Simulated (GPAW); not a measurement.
# Calculated records

```cif
data_bese
_symmetry_space_group_name_H-M 'F-43m'
_symmetry_Int_Tables_number 216
_cell_length_a 5.0700
_cell_length_b 5.0700
_cell_length_c 5.0700
_cell_angle_alpha 90.000
_cell_angle_beta 90.000
_cell_angle_gamma 90.000
_cell_volume 130.32
loop_
_atom_site_label
_atom_site_type_symbol
_atom_site_symmetry_multiplicity
_atom_site_Wyckoff_symbol
_atom_site_fract_x
_atom_site_fract_y
_atom_site_fract_z
_atom_site_occupancy
Se1 Se 4 c 0.25000 0.25000 0.25000 1
Be1 Be 4 a 0.00000 0.00000 0.00000 1
_calc_subject 'How BeSe absorbs and reflects light'
_calc_method 'DFT, PBE, plane-wave PAW (GPAW data sets), scalar-relativistic, RPA, optical limit (and 1 further level or step)'
_calc_program 'GPAW 26.7.0'
_calc_settings_of_one_run 'response mesh 12×12×12, line width 0.15 eV, local field cutoff 50 eV, cutoff 500 eV, RPA kernel'
_calc_cost '2 runs, 45 s in all on 1 thread of Arm Neoverse V1, shared host (the runs of this entry)'
_calc_notes 'The database entry behind the starting cell differs from later determinations by our own check (about 1.3 % short). Excitons and phonon-assisted transitions are missing; PBE gaps are as a rule too small, which pulls the onset down and ε∞ up. Distinct maxima of Im ε, read by a parabola through the highest points, lie at 6.30 eV (17), 7.06 eV (13) and 11.02 eV (2.6).'
_calc_electronic_dielectric_constant_eps_infinity_mean_over_x_y_and_z_by_symmetry_where_fewer_were_run_rpa '5.67'
_calc_main_peak_of_im_epsilon_first_axis '6.30 eV'
```

[Machine, clock and banner lines and Python warnings are left out of the logs.]

[Logs are printed without paths, hosts, clocks, repeated set-up lines and the standing remarks that a program may print on its own settings, such as how far it seeks lower states.]

[Hosts, paths, dates, database ids (printed as entryN), source tags and the programs' standing remarks are cut or masked in the printed files.]
